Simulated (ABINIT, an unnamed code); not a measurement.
# MgF2 (Sellaite): G0W0 with ABINIT, start to end, part 2 of 3

How does a plane-wave GW calculation on MgF2 (Sellaite) run from the first input to the gap?

ABINIT 10.8.3; PBEsol and many-body steps on it, plane waves. Known limits of the many-body steps: not at the basis limit; coarse k mesh.

So far. Step 2 (Ground state): The gap is direct, at Γ.

## Step 3: Bands along the symmetry lines

Level of this step: DFT, PBEsol, plane waves, norm-conserving pseudopotentials (ABINIT).

The cheap functional maps the bands first; the places of the edges decide which points the dearer methods must see.

Contents of run.abi:

```
acell 3*1.0 Angstrom
rprim 
  4.625000000000 0.000000000000 0.000000000000
  0.000000000000 4.625000000000 0.000000000000
  0.000000000000 0.000000000000 3.052000000000
ntypat 2
znucl 12 9
natom 6
typat 1 1 2 2 2 2
xred 
  0.000000000000 0.000000000000 0.000000000000
  0.500000000000 0.500000000000 0.500000000000
  0.303000000000 0.303000000000 0.000000000000
  0.197000000000 0.803000000000 0.500000000000
  0.697000000000 0.697000000000 0.000000000000
  0.803000000000 0.197000000000 0.500000000000
pp_dirpath "pseudos"
pseudos "Mg.upf, F.upf"
ecut 38
iscf -2
irdden 1
kptopt 0
nkpt 75
kpt 
  0.00000000 0.00000000 0.00000000
  0.00000000 0.06250000 0.00000000
  0.00000000 0.12500000 0.00000000
  0.00000000 0.18750000 0.00000000
  0.00000000 0.25000000 0.00000000
  0.00000000 0.31250000 0.00000000
  0.00000000 0.37500000 0.00000000
  0.00000000 0.43750000 0.00000000
  0.00000000 0.50000000 0.00000000
  0.06250000 0.50000000 0.00000000
  0.12500000 0.50000000 0.00000000
  0.18750000 0.50000000 0.00000000
  0.25000000 0.50000000 0.00000000
  0.31250000 0.50000000 0.00000000
  0.37500000 0.50000000 0.00000000
  0.43750000 0.50000000 0.00000000
  0.50000000 0.50000000 0.00000000
  0.43750000 0.43750000 0.00000000
  0.37500000 0.37500000 0.00000000
  0.31250000 0.31250000 0.00000000
  0.25000000 0.25000000 0.00000000
  0.18750000 0.18750000 0.00000000
  0.12500000 0.12500000 0.00000000
  0.06250000 0.06250000 0.00000000
  0.00000000 0.00000000 0.00000000
  0.00000000 0.00000000 0.06250000
  0.00000000 0.00000000 0.12500000
  0.00000000 0.00000000 0.18750000
  0.00000000 0.00000000 0.25000000
  0.00000000 0.00000000 0.31250000
  0.00000000 0.00000000 0.37500000
  0.00000000 0.00000000 0.43750000
  0.00000000 0.00000000 0.50000000
  0.00000000 0.06250000 0.50000000
  0.00000000 0.12500000 0.50000000
  0.00000000 0.18750000 0.50000000
  0.00000000 0.25000000 0.50000000
  0.00000000 0.31250000 0.50000000
  0.00000000 0.37500000 0.50000000
  0.00000000 0.43750000 0.50000000
  0.00000000 0.50000000 0.50000000
  0.06250000 0.50000000 0.50000000
  0.12500000 0.50000000 0.50000000
  0.18750000 0.50000000 0.50000000
  0.25000000 0.50000000 0.50000000
  0.31250000 0.50000000 0.50000000
  0.37500000 0.50000000 0.50000000
  0.43750000 0.50000000 0.50000000
  0.50000000 0.50000000 0.50000000
  0.43750000 0.43750000 0.50000000
  0.37500000 0.37500000 0.50000000
  0.31250000 0.31250000 0.50000000
  0.25000000 0.25000000 0.50000000
  0.18750000 0.18750000 0.50000000
  0.12500000 0.12500000 0.50000000
  0.06250000 0.06250000 0.50000000
  0.00000000 0.00000000 0.50000000
  0.00000000 0.50000000 0.00000000
  0.00000000 0.50000000 0.06250000
  0.00000000 0.50000000 0.12500000
  0.00000000 0.50000000 0.18750000
  0.00000000 0.50000000 0.25000000
  0.00000000 0.50000000 0.31250000
  0.00000000 0.50000000 0.37500000
  0.00000000 0.50000000 0.43750000
  0.00000000 0.50000000 0.50000000
  0.50000000 0.50000000 0.00000000
  0.50000000 0.50000000 0.06250000
  0.50000000 0.50000000 0.12500000
  0.50000000 0.50000000 0.18750000
  0.50000000 0.50000000 0.25000000
  0.50000000 0.50000000 0.31250000
  0.50000000 0.50000000 0.37500000
  0.50000000 0.50000000 0.43750000
  0.50000000 0.50000000 0.50000000
istwfk *1
nband 31
nbdbuf 2
tolwfr 1e-08
nstep 40
prtwf 0
prtvol 0
indata_prefix "in"
outdata_prefix "out"
tmpdata_prefix "tmp"
```

Started as:

```sh
$ OMP_NUM_THREADS=1 mpirun -n 4 abinit run.abi > log
```

Numbers of over 12 decimals in the logs are rounded to 6 here.

The log of the run:

```text
.Version 10.8.3 of ABINIT. v10.8.2 released Aug 2026.

 Symmetries : space group P4_2/m n m (#136); Bravais tP (primitive tetrag.)
[... echo of the input left out ...]
== DATASET  1 ==================================================================
-   mpi_nproc: 4, omp_nthreads: 1 (-1 if OMP is not activated)

--- !DatasetInfo
iteration_state: {dtset: 1, }
dimensions: {natom: 6, nkpt: 75, mband: 31, nsppol: 1, nspinor: 1, nspden: 1, mpw: 4968, }
cutoff_energies: {ecut:  38.0, pawecutdg:  -1.0, }
electrons: {nelect:   4.80000000E+01, charge:   0.00000000E+00, occopt:   1.00000000E+00, tsmear:   1.00000000E-02, }

 Real(R)+Recip(G) space primitive vectors, cartesian coordinates (Bohr,Bohr^-1):
 R(1)=  8.7399833  0.0000000  0.0000000  G(1)=  0.1144167  0.0000000  0.0000000
 R(2)=  0.0000000  8.7399833  0.0000000  G(2)=  0.0000000  0.1144167  0.0000000
 R(3)=  0.0000000  0.0000000  5.7674441  G(3)=  0.0000000  0.0000000  0.1733870
 Unit cell volume ucvol=  4.4055954E+02 bohr^3
 Angles (23,13,12)=  9.00000000E+01  9.00000000E+01  9.00000000E+01 degrees

 getcut: wavevector=  0.0000  0.0000  0.0000  ngfft=  50  50  36
         ecut(hartree)=     38.000   => boxcut(ratio)=   2.06159

--- Pseudopotential description ------------------------------------------------
- Mg Generated using ONCVPSP code by D. R. Hamann
- 12.00000  10.00000  180301                  znucl, zion, pspdat
12 -116133 1 -1 1510                          pspcod,pspxc,lmax,lloc,mmax
     nproj     2     2     0
  pspatm : epsatm=    9.18226799
         --- l  ekb(1:nproj) -->
             0    2.230603   -0.826587
             1   -6.503151   -2.501445
 pspatm: atomic psp has been read  and splines computed

- F Generated using ONCVPSP code by D. R. Hamann
-  9.00000   7.00000  180301                  znucl, zion, pspdat
12 -116133 2 -1 832                           pspcod,pspxc,lmax,lloc,mmax
     nproj     2     2     1
  pspatm : epsatm=    4.89824381
         --- l  ekb(1:nproj) -->
             0    6.506434    1.065875
[...]
2   -2.394754
 pspatm: atomic psp has been read  and splines computed

--------------------------------------------------------------------------------

================================================================================
 prteigrs : about to open file out_EIG
 Non-SCF case, kpt    1 (  0.00000  0.00000  0.00000), residuals and eigenvalues=
  7.86E-09  3.21E-09  2.26E-09  5.25E-09  1.88E-09  4.02E-09  8.43E-09  7.72E-10
  3.38E-09  1.44E-09  5.65E-09  3.11E-09  2.16E-09  4.44E-09  3.97E-09  6.35E-09
  4.91E-09  3.08E-09  1.65E-09  5.09E-09  1.96E-09  2.15E-09  3.62E-09  2.16E-09
  1.67E-09  4.37E-09  7.17E-09  3.61E-09  5.52E-09  2.67E-06  5.25E-09
 -2.5918E+00 -2.5917E+00 -1.3785E+00 -1.3785E+00 -1.3775E+00 -1.3775E+00
 -1.3774E+00 -1.3772E+00 -7.5688E-01 -7.2571E-01 -7.2571E-01 -7.2328E-01
[...]
-5.2913E-02 -5.2913E-02 -2.3187E-02 -2.3187E-02 -1.8662E-02 -1.8662E-02
  4.8321E-01  4.8321E-01  4.8361E-01  4.8361E-01  5.2988E-01  5.3035E-01
  5.4701E-01

--- !ResultsGS
iteration_state: {dtset: 1, }
comment   : Summary of ground state results
lattice_vectors:
- [  8.7399833,   0.0000000,   0.0000000, ]
- [  0.0000000,   8.7399833,   0.0000000, ]
- [  0.0000000,   0.0000000,   5.7674441, ]
lattice_lengths: [   8.73998,    8.73998,    5.76744, ]
lattice_angles: [ 90.000,  90.000,  90.000, ] # degrees, (23, 13, 12)
lattice_volume:   4.4055954E+02
convergence: {deltae:  0.000E+00, res2:  0.000E+00, residm:  9.932E-09, diffor:  0.000E+00, }
etotal    :  -2.17283944E+02
entropy   :   0.00000000E+00
fermie    :  -7.56472156E-04
cartesian_stress_tensor: null
pressure_GPa: null
xred      :
- [  0.0000E+00,   0.0000E+00,   0.0000E+00, Mg]
- [  5.0000E-01,   5.0000E-01,   5.0000E-01, Mg]
- [  3.0300E-01,   3.0300E-01,   0.0000E+00,  F]
- [  1.9700E-01,   8.0300E-01,   5.0000E-01,  F]
- [  6.9700E-01,   6.9700E-01,   0.0000E+00,  F]
- [  8.0300E-01,   1.9700E-01,   5.0000E-01,  F]
cartesian_forces: null
force_length_stats: {min: null, max: null, mean: null, }

 Integrated electronic density in atomic spheres:
 ------------------------------------------------
 Atom  Sphere_radius  Integrated_density
[...]
================================================================================

 ----iterations are completed or convergence reached----

 Mean square residual over all n,k,spin=   44.788E-10; max=  99.319E-10
 reduced coordinates (array xred) for    6 atoms
[...]
0.697000000000      0.697000000000      0.000000000000
       0.803000000000      0.197000000000      0.500000000000

 cartesian coordinates (angstrom) at end:
    1      0.000000     0.000000     0.000000
    2      2.312500     2.312500     1.526000
    3      1.401375     1.401375     0.000000
    4      0.911125     3.713875     1.526000
    5      3.223625     3.223625     0.000000
    6      3.713875     0.911125     1.526000
 length scales=  1.889726125908  1.889726125908  1.889726125908 bohr
              =  1.000000000000  1.000000000000  1.000000000000 angstroms
 prteigrs : about to open file out_EIG
 Eigenvalues (hartree) for nkpt=  75  k points:
 kpt#   1, nband= 31, wtk=  1.00000, kpt=  0.0000  0.0000  0.0000 (reduced coord)
[...]
kpt#   2, nband= 31, wtk=  1.00000, kpt=  0.0000  0.0625  0.0000 (reduced coord)
[...]
kpt#   3, nband= 31, wtk=  1.00000, kpt=  0.0000  0.1250  0.0000 (reduced coord)
[...]
kpt#  74, nband= 31, wtk=  1.00000, kpt=  0.5000  0.5000  0.4375 (reduced coord)
[...]
0.47742    0.47742    0.47959    0.47959    0.53708    0.53763    0.55132
 kpt#  75, nband= 31, wtk=  1.00000, kpt=  0.5000  0.5000  0.5000 (reduced coord)
[...]
-0.73145   -0.73145   -0.72502   -0.72502   -0.14040   -0.14040   -0.11317   -0.11317
  -0.05532   -0.05532   -0.05291   -0.05291   -0.02319   -0.02319   -0.01866   -0.01866
   0.48321    0.48321    0.48361    0.48361    0.52988    0.53035    0.54701

== END DATASET(S) ==============================================================
================================================================================

 -outvars: echo values of variables after computation  --------
            nband          31
             nkpt          75
          spgroup         136
 [... the other variables as echoed above ...]

 Calculation completed.
```

This step gave:

```
gap                        : 6.970 eV
k of the valence top       : 0, 0, 0
k of the conduction bottom : 0, 0, 0
least direct gap           : 6.970 eV
```

The gap is 6.970 eV, as in the run before at this level.

The electronic bands at the labelled points (eV, zero at the top of the highest filled band):

```tsv
point	band 21	band 22	band 23	band 24	band 25	band 26	band 27	band 28
Γ	-0.74	-0.33	-0.33	0.00	6.97	12.09	12.09	13.61
halfway	-0.84	-0.82	-0.37	-0.15	7.72	11.12	12.48	13.75
X	-0.99	-0.99	-0.38	-0.38	9.37	9.37	13.35	13.35
halfway	-1.08	-1.08	-0.52	-0.52	9.87	9.87	12.57	12.57
M	-0.97	-0.97	-0.78	-0.78	11.10	11.10	11.15	11.15
halfway	-1.08	-0.90	-0.50	-0.28	8.36	11.51	11.56	13.58
Γ	-0.74	-0.33	-0.33	0.00	6.97	12.09	12.09	13.61
halfway	-1.63	-0.53	-0.53	-0.31	8.61	13.32	13.32	13.89
Z	-1.16	-1.16	-0.86	-0.86	11.69	11.69	14.78	14.78
halfway	-0.95	-0.95	-0.77	-0.77	11.98	11.98	14.31	14.31
R	-0.74	-0.74	-0.67	-0.67	12.59	12.59	13.33	13.33
halfway	-0.72	-0.72	-0.58	-0.58	12.74	12.74	13.35	13.35
A	-0.61	-0.61	-0.49	-0.49	13.17	13.17	13.18	13.18
halfway	-0.88	-0.77	-0.71	-0.70	12.16	12.26	14.08	14.39
Z	-1.16	-1.16	-0.86	-0.86	11.69	11.69	14.78	14.78
jump to X	-0.99	-0.99	-0.38	-0.38	9.37	9.37	13.35	13.35
halfway	-0.93	-0.93	-0.48	-0.48	10.54	10.54	14.41	14.41
R	-0.74	-0.74	-0.67	-0.67	12.59	12.59	13.33	13.33
jump to M	-0.97	-0.97	-0.78	-0.78	11.10	11.10	11.15	11.15
halfway	-0.69	-0.69	-0.64	-0.64	11.95	11.95	12.05	12.05
A	-0.61	-0.61	-0.49	-0.49	13.17	13.17	13.18	13.18
```

## Step 4: Empty states on the mesh, 2×2×4 mesh, 138 bands

The sums over transitions need many empty states on a uniform mesh; this step solves for them.

Contents of run.abi:

```
acell 3*1.0 Angstrom
rprim 
  4.625000000000 0.000000000000 0.000000000000
  0.000000000000 4.625000000000 0.000000000000
  0.000000000000 0.000000000000 3.052000000000
ntypat 2
znucl 12 9
natom 6
typat 1 1 2 2 2 2
xred 
  0.000000000000 0.000000000000 0.000000000000
  0.500000000000 0.500000000000 0.500000000000
  0.303000000000 0.303000000000 0.000000000000
  0.197000000000 0.803000000000 0.500000000000
  0.697000000000 0.697000000000 0.000000000000
  0.803000000000 0.197000000000 0.500000000000
pp_dirpath "pseudos"
pseudos "Mg.upf, F.upf"
ecut 38
ngkpt 2 2 4
nshiftk 1
shiftk 0 0 0
kptopt 1
chksymbreak 0
irdden 1
istwfk *1
nband 138
prtvol 0
optdriver 6
gwr_task "HDIAGO"
paral_kgb 0
occopt 1
indata_prefix "in"
outdata_prefix "out"
tmpdata_prefix "tmp"
```

The log of the run:

```text
[banner, memory and clock lines left out]
.Version 10.8.3 of ABINIT. v10.8.2 released Aug 2026.

 Symmetries : space group P4_2/m n m (#136); Bravais tP (primitive tetrag.)
[... echo of the input left out ...]
== DATASET  1 ==================================================================
-   mpi_nproc: 4, omp_nthreads: 1 (-1 if OMP is not activated)

--- !DatasetInfo
iteration_state: {dtset: 1, }
dimensions: {natom: 6, nkpt: 9, mband: 138, nsppol: 1, nspinor: 1, nspden: 1, mpw: 4960, }
cutoff_energies: {ecut:  38.0, pawecutdg:  -1.0, }
electrons: {nelect:   4.80000000E+01, charge:   0.00000000E+00, occopt:   1.00000000E+00, tsmear:   1.00000000E-02, }

.Using double precision arithmetic; gwpc =  8

- Reading GS density from: in_DEN

--- Pseudopotential description ------------------------------------------------
- Mg Generated using ONCVPSP code by D. R. Hamann
- 12.00000  10.00000  180301                  znucl, zion, pspdat
12 -116133 1 -1 1510                          pspcod,pspxc,lmax,lloc,mmax
     nproj     2     2     0
  pspatm : epsatm=    9.18226799
         --- l  ekb(1:nproj) -->
             0    2.230603   -0.826587
             1   -6.503151   -2.501445
 pspatm: atomic psp has been read  and splines computed

- F Generated using ONCVPSP code by D. R. Hamann
-  9.00000   7.00000  180301                  znucl, zion, pspdat
12 -116133 2 -1 832                           pspcod,pspxc,lmax,lloc,mmax
     nproj     2     2     1
  pspatm : epsatm=    4.89824381
         --- l  ekb(1:nproj) -->
             0    6.506434    1.065875
             1   -3.978753   -1.295852
             2   -2.394754
 pspatm: atomic psp has been read  and splines computed

   1.82196054E+03                                ecore*ucvol(ha*bohr**3)

 Total charge density [el/Bohr^3]
)     Maximum=    3.3803E+00  at reduced coord.    0.4800    0.5400    0.5000
)     Minimum=    2.9994E-03  at reduced coord.    0.5000    0.0000    0.2500
   Integrated=    4.8000E+01

 === KS gaps after direct diagonalization ===
 Direct band gap semiconductor
 Fundamental gap:     6.970 (eV)
   VBM:    -0.021 (eV) at k: [ 0.0000E+00,  0.0000E+00,  0.0000E+00]
   CBM:     6.950 (eV) at k: [ 0.0000E+00,  0.0000E+00,  0.0000E+00]
 Direct gap:         6.970 (eV) at k: [ 0.0000E+00,  0.0000E+00,  0.0000E+00]

== END DATASET(S) ==============================================================

 -outvars: echo values of variables after computation  --------
           etotal      0.0000000000E+00
            nband         138
             nkpt           9
          spgroup         136
 [... the other variables as echoed above ...]

 Calculation completed.
```

Numbers from this step:

| Property | Result |
| --- | --- |
| gap | 6.970 eV |
| k of the valence top | 0, 0, 0 |
| k of the conduction bottom | 0, 0, 0 |
| least direct gap | 6.970 eV |
| k points computed | 9 |
| lowest point of the top converged band, above the valence top | 76.0978 eV |

On this mesh the gap is 6.970 eV.

## Step 5: Screening, 2×2×4 mesh, 130 bands, screening to 176.9 eV

The RPA dielectric matrix is built and inverted for each q.

This step: RPA screening on PBEsol, plane waves, norm-conserving pseudopotentials.

Changes to run.abi since step 4:

```diff
@@ -24,10 +24,11 @@
 chksymbreak 0
-irdden 1
 istwfk *1
-nband 138
-prtvol 0
-optdriver 6
-gwr_task "HDIAGO"
-paral_kgb 0
 occopt 1
+irdwfk 1
+optdriver 3
+nband 130
+ecuteps 6.5
+inclvkb 2
+awtr 1
+symchi 1
 indata_prefix "in"
```

The log of the run:

```text
.Version 10.8.3 of ABINIT. v10.8.2 released Aug 2026.

 Symmetries : space group P4_2/m n m (#136); Bravais tP (primitive tetrag.)
[... echo of the input left out ...]
== DATASET  1 ==================================================================
-   mpi_nproc: 4, omp_nthreads: 1 (-1 if OMP is not activated)

--- !DatasetInfo
iteration_state: {dtset: 1, }
dimensions: {natom: 6, nkpt: 9, mband: 130, nsppol: 1, nspinor: 1, nspden: 1, mpw: 4960, }
cutoff_energies: {ecut:  38.0, pawecutdg:  -1.0, }
electrons: {nelect:   4.80000000E+01, charge:   0.00000000E+00, occopt:   1.00000000E+00, tsmear:   1.00000000E-02, }

 SCREENING: Calculation of the susceptibility and dielectric matrices

 Based on a program developped by R.W. Godby, V. Olevano, G. Onida, and L. Reining.
 Incorporated in ABINIT by V. Olevano, G.-M. Rignanese, and M. Torrent.
.Using double precision arithmetic ; gwpc =  8

[... cell and pseudopotentials left out ...]
--------------------------------------------------------------------------------

 ==== K-mesh for the wavefunctions ====
 Number of points in the irreducible wedge :     9
[... list of points left out ...]
 Together with 16 symmetry operations and time-reversal symmetry
 yields    16 points in the full Brillouin Zone.

 ==== Q-mesh for the screening function ====
 Number of points in the irreducible wedge :     9
[... list of points left out ...]
 Together with 16 symmetry operations and time-reversal symmetry
 yields    16 points in the full Brillouin Zone.

 setmesh: FFT mesh size selected  =    36x   36x   24
          total number of points  =        31104

 vcoul_init : cutoff-mode = AUXILIARY_FUNCTION
 q-points for optical limit:   1
     1)      0.000010    0.000020    0.000030

- screening: taking advantage of time-reversal symmetry
- Maximum band index for partially occupied states nbvw = 24
- Remaining bands to be divided among processors   nbcw = 106
- Number of bands treated by each node ~26

 Number of electrons calculated from density =   48.0000; Expected =   48.0000
 average of density, n =  0.108952
 r_s =    1.2988
 omega_plasma =   31.8401 [eV]

 calculating chi0 at frequencies [eV] :
  1    0.000000E+00    0.000000E+00
  2    0.000000E+00    3.184006E+01

--------------------------------------------------------------------------------
  q-point number  1        q = ( 0.000000, 0.000000, 0.000000) [r.l.u.]
--------------------------------------------------------------------------------
[... chi0 elements left out ...]
 For q-point:  0.000010 0.000020 0.000030
  dielectric constant =   1.9700
  dielectric constant without local fields =   2.0741

  Average fulfillment of the sum rule on Im[epsilon] for q-point    1 :     49.93  [%]
[... wings left out ...]
  q-point number  2        q = ( 0.500000, 0.000000, 0.000000) [r.l.u.]
--------------------------------------------------------------------------------
[... chi0 elements left out ...]
  Average fulfillment of the sum rule on Im[epsilon] for q-point    2 :     56.82  [%]

 [... 7 further q-points ...]
```

This step gave:

```
ε∞ with local fields, on this mesh, along the program's q direction : 1.97
the same without local fields                                       : 2.074
plasma frequency                                                    : 31.84 eV
plane waves in the screening matrix                                 : 335
```

Local fields lower ε∞ by 5 %. On a Γ-centred mesh this coarse the value itself is usually too large, while a short band sum pulls it down.

(Part 2 of 3 ends here.)

[Paths, hosts, dates, memory and timing lines, banners, echoed tables and standing remarks are left out of the program output.]

[Logs are printed without paths, hosts, clocks, repeated set-up lines and the standing remarks that a program may print on its own settings, such as how far it seeks lower states.]

[Runs of the session that timed out or met a known fault of the program may be left out.]

[Hosts, paths, dates, database ids (printed as entryN), source tags and the programs' standing remarks are cut or masked in the printed files.]

[G0W0 gaps are taken among the corrected bands and points alone; a level outside them can change the order at an edge.]

[Where the unnamed code stands beside ABINIT at settings called matched, ABINIT's density can come from a denser mesh and the files from another edition; pairs whose starting gaps differed by over 0.03 eV were left out, so agreement reads better than it is.]
